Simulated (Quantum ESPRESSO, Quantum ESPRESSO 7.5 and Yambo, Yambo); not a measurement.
## Excitons of PbI2 (P-3m1): kernels and approximations

How far does the k mesh set the exciton binding of PbI2 (P-3m1)?

Method: PBE and many-body steps on it, plane waves, in Quantum ESPRESSO 7.5 and Yambo 5.3.0.

This is a report of a sequence of runs, with most program output left out.

## (1) Starting point

It takes space group P-3m1 (No. 164, trigonal). Conventional cell: a = 4.555 Å, b = 4.555 Å, c = 6.977 Å, α = 90.00°, β = 90.00°, γ = 120.00°. Nearest to Pb lie 6 I at 3.21 Å. Nearest to I lie 3 Pb at 3.21 Å. Farther neighbours and most contacts between anions are not listed.

The cell and positions come from the Crystallography Open Database and are kept as given unless a step says otherwise. Spin-orbit coupling is left out unless a step names it.

## (2) Empty states on the mesh, 3×3×2 mesh, 220 bands

This step: Quantum ESPRESSO 7.5; DFT, PBE, plane waves, norm-conserving pseudopotentials.

The sums over transitions need many empty states on a uniform mesh; this step solves for them.

pw.in

```
&control
  calculation = 'nscf'
  prefix = 'x'
  outdir = 'o'
  pseudo_dir = 'pseudo'
/
&system
  ibrav = 0
  nat = 3
  ntyp = 2
  ecutwfc = 76.0
  nbnd = 220
  force_symmorphic = .true.
/
&electrons
  conv_thr = 1e-9
  electron_maxstep = 80
  diago_full_acc = .true.
  diago_thr_init = 5e-6
/
ATOMIC_SPECIES
  Pb 207.2 Pb.upf
  I 126.9 I.upf
CELL_PARAMETERS angstrom
  4.5550000000 0.0000000000 0.0000000000
  -2.2775000000 3.9447457142 0.0000000000
  0.0000000000 0.0000000000 6.9770000000
ATOMIC_POSITIONS crystal
  Pb 0.0000000000 0.0000000000 0.0000000000
  I 0.3333333333 0.6666666667 0.2650000000
  I 0.6666666667 0.3333333333 0.7350000000
K_POINTS automatic
  3 3 2 0 0 0
```

The run is started by

```console
$ OMP_NUM_THREADS=1 mpirun -n 4 pw.x -nk 4 -in pw.in > pw.out
```

It took 50 s on 4 MPI ranks of Arm Neoverse V2, shared host; peak memory 0.96 GiB; 3.3 min of CPU time.

This step gave:

- gap: 2.224 eV
- k of the valence top: 0, 0, -0.5
- k of the conduction bottom: 0, 0, -0.5
- least direct gap: 2.224 eV
- k points computed: 6
- lowest point of the top converged band, above the valence top: 67.0337 eV

On this mesh the gap is 2.224 eV.

The density comes from a self-consistent run that is not shown.

## (3) Conversion and set-up

This step: Yambo 5.3.0; conversion and set-up on PBE, plane waves, norm-conserving pseudopotentials.

The states are converted to the many-body program's format and the q mesh is built.

The run is started by

```console
$ (cd o/x.save; p2y > p2y.log; mv SAVE ../..); yambo > setup.log
```

## (4) Screening and self-energy, 3×3×2 mesh, 220 bands, screening to 129.3 eV

G0W0 replaces the xc potential by the self-energy, built once from these orbitals. Only a window of levels is corrected, while the sums run over the empty bands that the input names.

This step: G0W0 on PBE, plane waves, norm-conserving pseudopotentials.

gw1.in

```
HF_and_locXC
gw0
dyson
ppa
em1d
rim_cut
RandQpts= 1000000
RandGvec= 1 RL
EXXRLvcs= 76 Ry
VXCRLvcs= 304 Ry
Chimod= "HARTREE"
% BndsRnXp
 1 | 220 |
%
NGsBlkXp= 9.5 Ry
% LongDrXp
 1 | 1 | 1 |
%
% GbndRnge
 1 | 220 |
%
DysSolver= "n"
ExtendOut
PPAPntXp= 27.21138 eV
% QPkrange
 2 | 2 | 35 | 38 |
 1 | 1 | 35 | 38 |
%
```

The run is started by

```console
$ OMP_NUM_THREADS=1 mpirun -n 4 yambo -F gw1.in -J gw1 -C gw1 > gw1.log
```

This step gave:

* G0W0 gap on the points computed: 3.052 eV
* starting gap on the mesh: 2.224 eV
* k of the valence top: 0, 0, -0.5
* k of the conduction bottom: 0, 0, -0.5
* least direct G0W0 gap on the computed points: 3.052 eV

The gap on the mesh goes from 2.22 eV to 3.05 eV, a correction of +0.83 eV.

The gap opens by 0.828 eV; the next steps shift the empty bands rigidly by 0.828 eV.

## (5) Empty states on the mesh, 3×3×2 mesh, 65 bands

This step: Quantum ESPRESSO 7.5; DFT, PBE, plane waves, norm-conserving pseudopotentials.

Edit pw.in of step 2 so:

```diff
@@ -11,3 +11,3 @@
   ecutwfc = 76.0
-  nbnd = 220
+  nbnd = 65
   force_symmorphic = .true.
```

The run is started by

```console
$ OMP_NUM_THREADS=1 mpirun -n 4 pw.x -nk 4 -in pw.in > pw.out
```

Run time: 8.1 s. Hardware: 4 MPI ranks; peak memory 0.51 GiB.

Numbers from this step:

```
gap                                                           : 2.224 eV
k of the valence top                                          : 0, 0, -0.5
k of the conduction bottom                                    : 0, 0, -0.5
least direct gap                                              : 2.224 eV
k points computed                                             : 6
lowest point of the top converged band, above the valence top : 18.56 eV
```

On this mesh the gap is 2.224 eV.

## (6) Conversion and set-up

This step: Yambo 5.3.0; conversion and set-up on PBE, plane waves, norm-conserving pseudopotentials.

The run is started by

```console
$ (cd o/x.save; p2y > p2y.log; mv SAVE ../..); yambo > setup.log
```

## (7) Excitons

Light makes an electron and a hole together. The Bethe-Salpeter equation adds their screened attraction and their exchange, in a window of bands around the gap.

This step: Bethe-Salpeter equation on PBE with a scissors shift, plane waves, norm-conserving pseudopotentials.

bse3.in

```
optics
bss
bse
em1s
dipoles
rim_cut
RandQpts= 1000000
RandGvec= 1 RL
Chimod= "HARTREE"
BSKmod= "SEX"
BSEmod= "resonant"
BSSmod= "d"
BSENGexx= 20 Ry
BSENGBlk= 4 Ry
% BSEQptR
 1 | 1 |
%
% BSEBands
 31 | 39 |
%
% BEnRange
 0 | 5 | eV
%
% BDmRange
 0.1 | 0.1 | eV
%
BEnSteps= 101
% BLongDir
 1 | 0 | 0 |
%
% BndsRnXs
 23 | 65 |
%
NGsBlkXs= 4 Ry
% LongDrXs
 1 | 1 | 1 |
%
% KfnQP_E
 0.828 | 1.0 | 1.0 |
%
WRbsWF
FFTGvecs= 34 Ry
```

The run is started by

```console
$ OMP_NUM_THREADS=1 mpirun -n 4 yambo -F bse3.in -J bse3 -C bse3 > bse3.log
```

Numbers from this step:

```yaml
transitions_in_the_window: 324
direct_gap_of_the_transition_levels: 3.052 eV
lowest_state: 2.652 eV
first_strong_exciton_over_a_fiftieth_of_the_strongest_listed: 3.278 eV
binding_of_the_lowest_state_below_the_direct_gap: 0.4002 eV
coulomb_term_of_one_mesh_cell: 0.5131 eV
```

The binding is 0.78 times the screened Coulomb term of one mesh cell (0.51 eV), so it is not shown settled.

The lowest state lies at 2.652 eV, 0.400 eV under the direct gap.

Lines within 3 meV are set at the lowest of them, and the highest group, which the list may cut short, is left out. Exciton lines, with heights relative to the strongest:

```csv
position (eV),lines merged,"strength, relative"
2.652,1,0.0
3.278,2,91
3.512,2,34
3.577,1,0.0
3.590,2,2.0
3.608,2,0.4
3.646,1,0.0
3.668,3,0.2
3.792,2,100
3.848,2,2.6
3.856,2,0.3
3.921,1,0.0
3.935,2,23
```

The ε₂ has structure finer than the step of the table below, so its rows give means over 0.2 eV, whole bins alone (the curve runs from 0 to 5 eV). Peaks (eV: height): BSE 3.30: 28.6, 3.80: 34.8, 4.25: 18.2; no electron-hole interaction 4.45: 25.5, 4.85: 20.9.

Field along x; broadening 0.1 eV; transition window only. Limits: finite bands, cutoff and mesh; no spin-orbit coupling; coarse k mesh; exciton not shown settled in the k mesh. The ε₂ by photon energy; means over each step:

```
photon energy (eV)     BSE  no electron-hole interaction
               0.2  0.0823                        0.0518
               0.4  0.0926                        0.0569
               0.6   0.105                        0.0627
               0.8   0.120                        0.0696
               1.0   0.139                        0.0776
               1.2   0.163                        0.0872
               1.4   0.193                        0.0988
               1.6   0.234                         0.113
               1.8   0.289                         0.130
               2.0   0.368                         0.152
               2.2   0.486                         0.181
               2.4   0.679                         0.219
               2.6    1.03                         0.272
               2.8    1.82                         0.350
               3.0    4.44                         0.471
               3.2    18.7                         0.687
               3.4    20.0                          1.16
               3.6    17.5                          2.88
               3.8    29.0                          8.79
               4.0    14.8                          9.99
               4.2    14.9                          12.5
               4.4    10.6                          20.7
               4.6    5.98                          14.6
               4.8    4.59                          18.4
```

## (8) Triplet (no exchange term)

bse4.in, as its differences from bse3.in of step 7:

```diff
@@ -12,3 +12,3 @@
 BSSmod= "d"
-BSENGexx= 20 Ry
+BSENGexx= 1 RL
 BSENGBlk= 4 Ry
```

The run is started by

```console
$ OMP_NUM_THREADS=1 mpirun -n 4 yambo -F bse4.in -J bse4,bse3_W -C bse4 > bse4.log
```

The lowest triplet lies at 2.564 eV; without spin-orbit coupling triplets are dark, so no spectrum is read.

## (9) Empty states on the mesh, 3×3×4 mesh, 65 bands

This step: Quantum ESPRESSO 7.5; DFT, PBE, plane waves, norm-conserving pseudopotentials.

Edit pw.in of step 5 so:

```diff
@@ -32,2 +32,2 @@
 K_POINTS automatic
-  3 3 2 0 0 0
+  3 3 4 0 0 0
```

The run is started by

```console
$ OMP_NUM_THREADS=1 mpirun -n 4 pw.x -nk 4 -in pw.in > pw.out
```

The job ended after 12 s (4 MPI ranks; peak memory 0.51 GiB).

Numbers from this step:

```
gap                                                           : 2.224 eV
k of the valence top                                          : 0, 0, -0.5
k of the conduction bottom                                    : 0, 0, -0.5
least direct gap                                              : 2.224 eV
k points computed                                             : 10
lowest point of the top converged band, above the valence top : 18.56 eV
```

On this mesh the gap is 2.224 eV.

## (10) Conversion and set-up

This step: Yambo 5.3.0; conversion and set-up on PBE, plane waves, norm-conserving pseudopotentials.

The run is started by

```console
$ (cd o/x.save; p2y > p2y.log; mv SAVE ../..); yambo > setup.log
```

## (11) k mesh (3×3×4)

This step: Bethe-Salpeter equation on PBE with a scissors shift, plane waves, norm-conserving pseudopotentials.

bse6.in, as its differences from bse4.in of step 8:

```diff
@@ -12,3 +12,3 @@
 BSSmod= "d"
-BSENGexx= 1 RL
+BSENGexx= 20 Ry
 BSENGBlk= 4 Ry
```

The run is started by

```console
$ OMP_NUM_THREADS=1 mpirun -n 4 yambo -F bse6.in -J bse6 -C bse6 > bse6.log
```

This step gave:

* transitions in the window: 648
* direct gap of the transition levels: 3.052 eV
* lowest state: 2.687 eV
* first strong exciton (over a fiftieth of the strongest listed): 3.252 eV
* binding of the lowest state below the direct gap: 0.3651 eV
* Coulomb term of one mesh cell: 0.4201 eV

The binding is 0.87 times the screened Coulomb term of one mesh cell (0.42 eV), so it is not shown settled.

The lowest state lies at 2.687 eV, 0.365 eV under the direct gap.

Field along x; broadening 0.1 eV; transition window only. Limits: finite bands, cutoff and mesh; no spin-orbit coupling; coarse k mesh; exciton not shown settled in the k mesh. Table of ε₂ by photon energy; read off at these points:

| photon energy (eV) | BSE | no electron-hole interaction |
| --- | --- | --- |
| 0.00 | 0.0732 | 0.0454 |
| 0.15 | 0.0796 | 0.0485 |
| 0.25 | 0.0843 | 0.0507 |
| 0.40 | 0.0922 | 0.0544 |
| 0.55 | 0.101 | 0.0584 |
| 0.70 | 0.112 | 0.0629 |
| 0.80 | 0.120 | 0.0663 |
| 0.95 | 0.134 | 0.0718 |
| 1.10 | 0.150 | 0.0781 |
| 1.20 | 0.163 | 0.0828 |
| 1.35 | 0.185 | 0.0906 |
| 1.50 | 0.213 | 0.0997 |
| 1.60 | 0.235 | 0.106 |
| 1.75 | 0.275 | 0.118 |
| 1.90 | 0.328 | 0.132 |
| 2.05 | 0.398 | 0.149 |
| 2.15 | 0.459 | 0.162 |
| 2.30 | 0.582 | 0.185 |
| 2.45 | 0.767 | 0.213 |
| 2.55 | 0.949 | 0.237 |
| 2.70 | 1.39 | 0.280 |
| 2.85 | 2.30 | 0.339 |
| 2.95 | 3.59 | 0.390 |
| 3.10 | 9.62 | 0.495 |
| 3.25 | 29.9 | 0.658 |
| 3.40 | 14.8 | 0.946 |
| 3.50 | 16.6 | 1.29 |
| 3.65 | 16.6 | 2.59 |
| 3.80 | 30.1 | 6.89 |
| 3.85 | 32.7 | 7.51 |
| 3.90 | 27.0 | 8.29 |
| 4.05 | 12.8 | 12.0 |
| 4.20 | 14.7 | 9.80 |
| 4.25 | 14.9 | 11.3 |
| 4.30 | 13.2 | 12.8 |
| 4.45 | 7.03 | 19.6 |
| 4.60 | 7.19 | 15.6 |
| 4.75 | 4.67 | 13.8 |
| 4.85 | 5.57 | 19.3 |
| 5.00 | 4.65 | 21.6 |

## (12) Triplet (no exchange term)

bse7.in, as its differences from bse6.in of step 11:

```diff
@@ -12,3 +12,3 @@
 BSSmod= "d"
-BSENGexx= 20 Ry
+BSENGexx= 1 RL
 BSENGBlk= 4 Ry
```

The run is started by

```console
$ OMP_NUM_THREADS=1 mpirun -n 4 yambo -F bse7.in -J bse7,bse6_W -C bse7 > bse7.log
```

The lowest triplet lies at 2.603 eV; without spin-orbit coupling triplets are dark, so no spectrum is read.

## (13) Empty states on the mesh, 6×6×4 mesh, 65 bands

This step: Quantum ESPRESSO 7.5; DFT, PBE, plane waves, norm-conserving pseudopotentials.

Edit pw.in of step 9 so:

```diff
@@ -32,2 +32,2 @@
 K_POINTS automatic
-  3 3 4 0 0 0
+  6 6 4 0 0 0
```

The run is started by

```console
$ OMP_NUM_THREADS=1 mpirun -n 4 pw.x -nk 4 -in pw.in > pw.out
```

Run time: 23 s. Hardware: 4 MPI ranks; peak memory 0.51 GiB.

This step gave:

```yaml
gap: 2.224 eV
k_of_the_valence_top: 0, 0, -0.5
k_of_the_conduction_bottom: 0, 0, -0.5
least_direct_gap: 2.224 eV
k_points_computed: 24
lowest_point_of_the_top_converged_band_above_the_valence_top: 18.56 eV
```

On this mesh the gap is 2.224 eV.

## (14) Conversion and set-up

This step: Yambo 5.3.0; conversion and set-up on PBE, plane waves, norm-conserving pseudopotentials.

The run is started by

```console
$ (cd o/x.save; p2y > p2y.log; mv SAVE ../..); yambo > setup.log
```

## (15) k mesh (6×6×4)

This step: Bethe-Salpeter equation on PBE with a scissors shift, plane waves, norm-conserving pseudopotentials.

bse9.in, as its differences from bse7.in of step 12:

```diff
@@ -12,3 +12,3 @@
 BSSmod= "d"
-BSENGexx= 1 RL
+BSENGexx= 20 Ry
 BSENGBlk= 4 Ry
```

The run is started by

```console
$ OMP_NUM_THREADS=1 mpirun -n 4 yambo -F bse9.in -J bse9 -C bse9 > bse9.log
```

Numbers from this step:

| Property | Result |
| --- | --- |
| transitions in the window | 2592 |
| direct gap of the transition levels | 3.052 eV |
| lowest state | 2.811 eV |
| first strong exciton (over a fiftieth of the strongest listed) | 3.337 eV |
| binding of the lowest state below the direct gap | 0.2416 eV |
| Coulomb term of one mesh cell | 0.2731 eV |

The binding is 0.88 times the screened Coulomb term of one mesh cell (0.27 eV), so it is not shown settled.

The lowest state lies at 2.811 eV, 0.242 eV under the direct gap.

Field along x; broadening 0.1 eV; transition window only. Limits: finite bands, cutoff and mesh; no spin-orbit coupling; exciton not shown settled in the k mesh. ε₂ against photon energy; read off at these points:

| photon energy (eV) | BSE | no electron-hole interaction |
| --- | --- | --- |
| 0.00 | 0.0656 | 0.0423 |
| 0.15 | 0.0710 | 0.0451 |
| 0.25 | 0.0751 | 0.0472 |
| 0.40 | 0.0818 | 0.0505 |
| 0.55 | 0.0895 | 0.0542 |
| 0.70 | 0.0984 | 0.0583 |
| 0.80 | 0.105 | 0.0614 |
| 0.95 | 0.116 | 0.0664 |
| 1.10 | 0.130 | 0.0720 |
| 1.20 | 0.14 | 0.0763 |
| 1.35 | 0.158 | 0.0833 |
| 1.50 | 0.179 | 0.0914 |
| 1.60 | 0.197 | 0.0976 |
| 1.75 | 0.227 | 0.108 |
| 1.90 | 0.266 | 0.120 |
| 2.05 | 0.316 | 0.135 |
| 2.15 | 0.357 | 0.146 |
| 2.30 | 0.438 | 0.166 |
| 2.45 | 0.552 | 0.191 |
| 2.55 | 0.656 | 0.211 |
| 2.70 | 0.882 | 0.249 |
| 2.85 | 1.27 | 0.298 |
| 2.95 | 1.70 | 0.341 |
| 3.10 | 3.09 | 0.430 |
| 3.25 | 7.99 | 0.574 |
| 3.40 | 14.6 | 0.861 |
| 3.50 | 21.4 | 1.32 |
| 3.65 | 27.6 | 2.18 |
| 3.80 | 33.6 | 3.45 |
| 3.85 | 35.4 | 4.04 |
| 3.90 | 29.3 | 4.65 |
| 4.05 | 13.7 | 6.46 |
| 4.20 | 9.46 | 11.9 |
| 4.30 | 9.38 | 16.2 |
| 4.45 | 10.4 | 19.9 |
| 4.60 | 8.50 | 17.6 |
| 4.75 | 6.11 | 14.5 |
| 4.85 | 4.84 | 15.3 |
| 5.00 | 3.88 | 15.7 |

## (16) Triplet (no exchange term)

bse10.in, as its differences from bse9.in of step 15:

```diff
@@ -12,3 +12,3 @@
 BSSmod= "d"
-BSENGexx= 20 Ry
+BSENGexx= 1 RL
 BSENGBlk= 4 Ry
```

The run is started by

```console
$ OMP_NUM_THREADS=1 mpirun -n 4 yambo -F bse10.in -J bse10,bse9_W -C bse10 > bse10.log
```

The lowest triplet lies at 2.783 eV; without spin-orbit coupling triplets are dark, so no spectrum is read.

## (17) Empty states on the mesh, 9×9×6 mesh, 65 bands

This step: Quantum ESPRESSO 7.5; DFT, PBE, plane waves, norm-conserving pseudopotentials.

Edit pw.in of step 13 so:

```diff
@@ -32,2 +32,2 @@
 K_POINTS automatic
-  6 6 4 0 0 0
+  9 9 6 0 0 0
```

The run is started by

```console
$ OMP_NUM_THREADS=1 mpirun -n 4 pw.x -nk 4 -in pw.in > pw.out
```

The job ended after 59 s (4 MPI ranks; peak memory 0.51 GiB).

This step gave:

```
gap                                                           : 2.224 eV
k of the valence top                                          : 0, 0, -0.5
k of the conduction bottom                                    : 0, 0, -0.5
least direct gap                                              : 2.224 eV
k points computed                                             : 62
lowest point of the top converged band, above the valence top : 18.50 eV
```

On this mesh the gap is 2.224 eV.

## (18) Conversion and set-up

This step: Yambo 5.3.0; conversion and set-up on PBE, plane waves, norm-conserving pseudopotentials.

The run is started by

```console
$ (cd o/x.save; p2y > p2y.log; mv SAVE ../..); yambo > setup.log
```

## (19) k mesh (9×9×6)

This step: Bethe-Salpeter equation on PBE with a scissors shift, plane waves, norm-conserving pseudopotentials.

bse12.in, as its differences from bse10.in of step 16:

```diff
@@ -12,3 +12,3 @@
 BSSmod= "d"
-BSENGexx= 1 RL
+BSENGexx= 20 Ry
 BSENGBlk= 4 Ry
@@ -18,3 +18,3 @@
 % BSEBands
- 31 | 39 |
+ 34 | 38 |
 %
```

The run is started by

```console
$ OMP_NUM_THREADS=1 mpirun -n 4 yambo -F bse12.in -J bse12 -C bse12 > bse12.log
```

Numbers from this step:

| Property | Result |
| --- | --- |
| transitions in the window | 2916 |
| direct gap of the transition levels | 3.052 eV |
| lowest state | 2.882 eV |
| first strong exciton (over a fiftieth of the strongest listed) | 3.300 eV |
| binding of the lowest state below the direct gap | 0.1705 eV |
| Coulomb term of one mesh cell | 0.1829 eV |

The binding is 0.93 times the screened Coulomb term of one mesh cell (0.18 eV), so it is not shown settled.

The lowest state lies at 2.882 eV, 0.171 eV under the direct gap.

The window of bands is narrower than in the first exciton run, so this row is not like for like with it.

The program warns that the window of bands cuts a degenerate level, which breaks the symmetry of states and spectrum.

## (20) Triplet (no exchange term)

bse13.in, as its differences from bse12.in of step 19:

```diff
@@ -12,3 +12,3 @@
 BSSmod= "d"
-BSENGexx= 20 Ry
+BSENGexx= 1 RL
 BSENGBlk= 4 Ry
```

The run is started by

```console
$ OMP_NUM_THREADS=1 mpirun -n 4 yambo -F bse13.in -J bse13,bse12_W -C bse13 > bse13.log
```

The lowest triplet lies at 2.867 eV; without spin-orbit coupling triplets are dark, so no spectrum is read.

The program warns that the window of bands cuts a degenerate level, which breaks the symmetry of states and spectrum.

## (21) Empty states on the mesh, 12×12×8 mesh, 65 bands

This step: Quantum ESPRESSO 7.5; DFT, PBE, plane waves, norm-conserving pseudopotentials.

Edit pw.in of step 17 so:

```diff
@@ -32,2 +32,2 @@
 K_POINTS automatic
-  9 9 6 0 0 0
+  12 12 8 0 0 0
```

The run is started by

```console
$ OMP_NUM_THREADS=1 mpirun -n 4 pw.x -nk 4 -in pw.in > pw.out
```

It took 2.1 min on 4 MPI ranks; peak memory 0.51 GiB; 8.4 min of CPU time.

This step gave:

```
gap                                                           : 2.224 eV
k of the valence top                                          : 0, 0, -0.5
k of the conduction bottom                                    : 0, 0, -0.5
least direct gap                                              : 2.224 eV
k points computed                                             : 131
lowest point of the top converged band, above the valence top : 18.39 eV
```

On this mesh the gap is 2.224 eV.

## (22) Conversion and set-up

This step: Yambo 5.3.0; conversion and set-up on PBE, plane waves, norm-conserving pseudopotentials.

The run is started by

```console
$ (cd o/x.save; p2y > p2y.log; mv SAVE ../..); yambo > setup.log
```

(Continued in part 2 of 2.)

[Paths, hosts, dates, memory and timing lines, banners, echoed tables and standing remarks are left out of the program output.]

[Logs are printed without paths, hosts, clocks, repeated set-up lines and the standing remarks that a program may print on its own settings, such as how far it seeks lower states.]

[Runs of the session that timed out or met a known fault of the program may be left out.]

[Hosts, paths, dates, database ids (printed as entryN), source tags and the programs' standing remarks are cut or masked in the printed files.]
